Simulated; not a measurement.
Computed results, one entry a study.

```xyz
2
Lattice="0.000 2.917 2.917 2.917 0.000 2.917 2.917 2.917 0.000" Properties=species:S:1:pos:R:3 pbc="T T T" subject="CdS (Hawleyite): spin-orbit coupling beyond the local functionals" method="DFT, HSE06 with spin-orbit coupling, plane waves, PAW; PAW set soft_1 (and 1 further level or step)" program="unnamed code" settings_of_one_run="cutoff 420 eV, 4×4×4 k-mesh, PAW set soft 1" cost="2 runs, 32 s in all on 1 × NVIDIA H100 80GB HBM3 (shared by 6 runs) with 3 threads of AMD EPYC 7R13 (Zen 3), shared host (the runs of this entry)" notes="The cell and positions come from the Crystallography Open Database and are kept as given unless a step says otherwise. The lattice is static and excitons are left out." hse06="2.18 eV" hse06_soc="2.15 eV"
Cd    0.000    0.000    0.000
S     1.458    1.458    1.458
```

[Paths, hosts, dates, memory and timing lines, banners, echoed tables and standing remarks are left out of the program output.]

[Logs are printed without paths, hosts, clocks, repeated set-up lines and the standing remarks that a program may print on its own settings, such as how far it seeks lower states.]

[Runs of the session that timed out or met a known fault of the program may be left out.]

[Cells called generated may have been cut or substituted from an entry of the Crystallography Open Database or the Materials Project.]

[Hosts, paths, dates, database ids (printed as entryN), source tags and the programs' standing remarks are cut or masked in the printed files.]
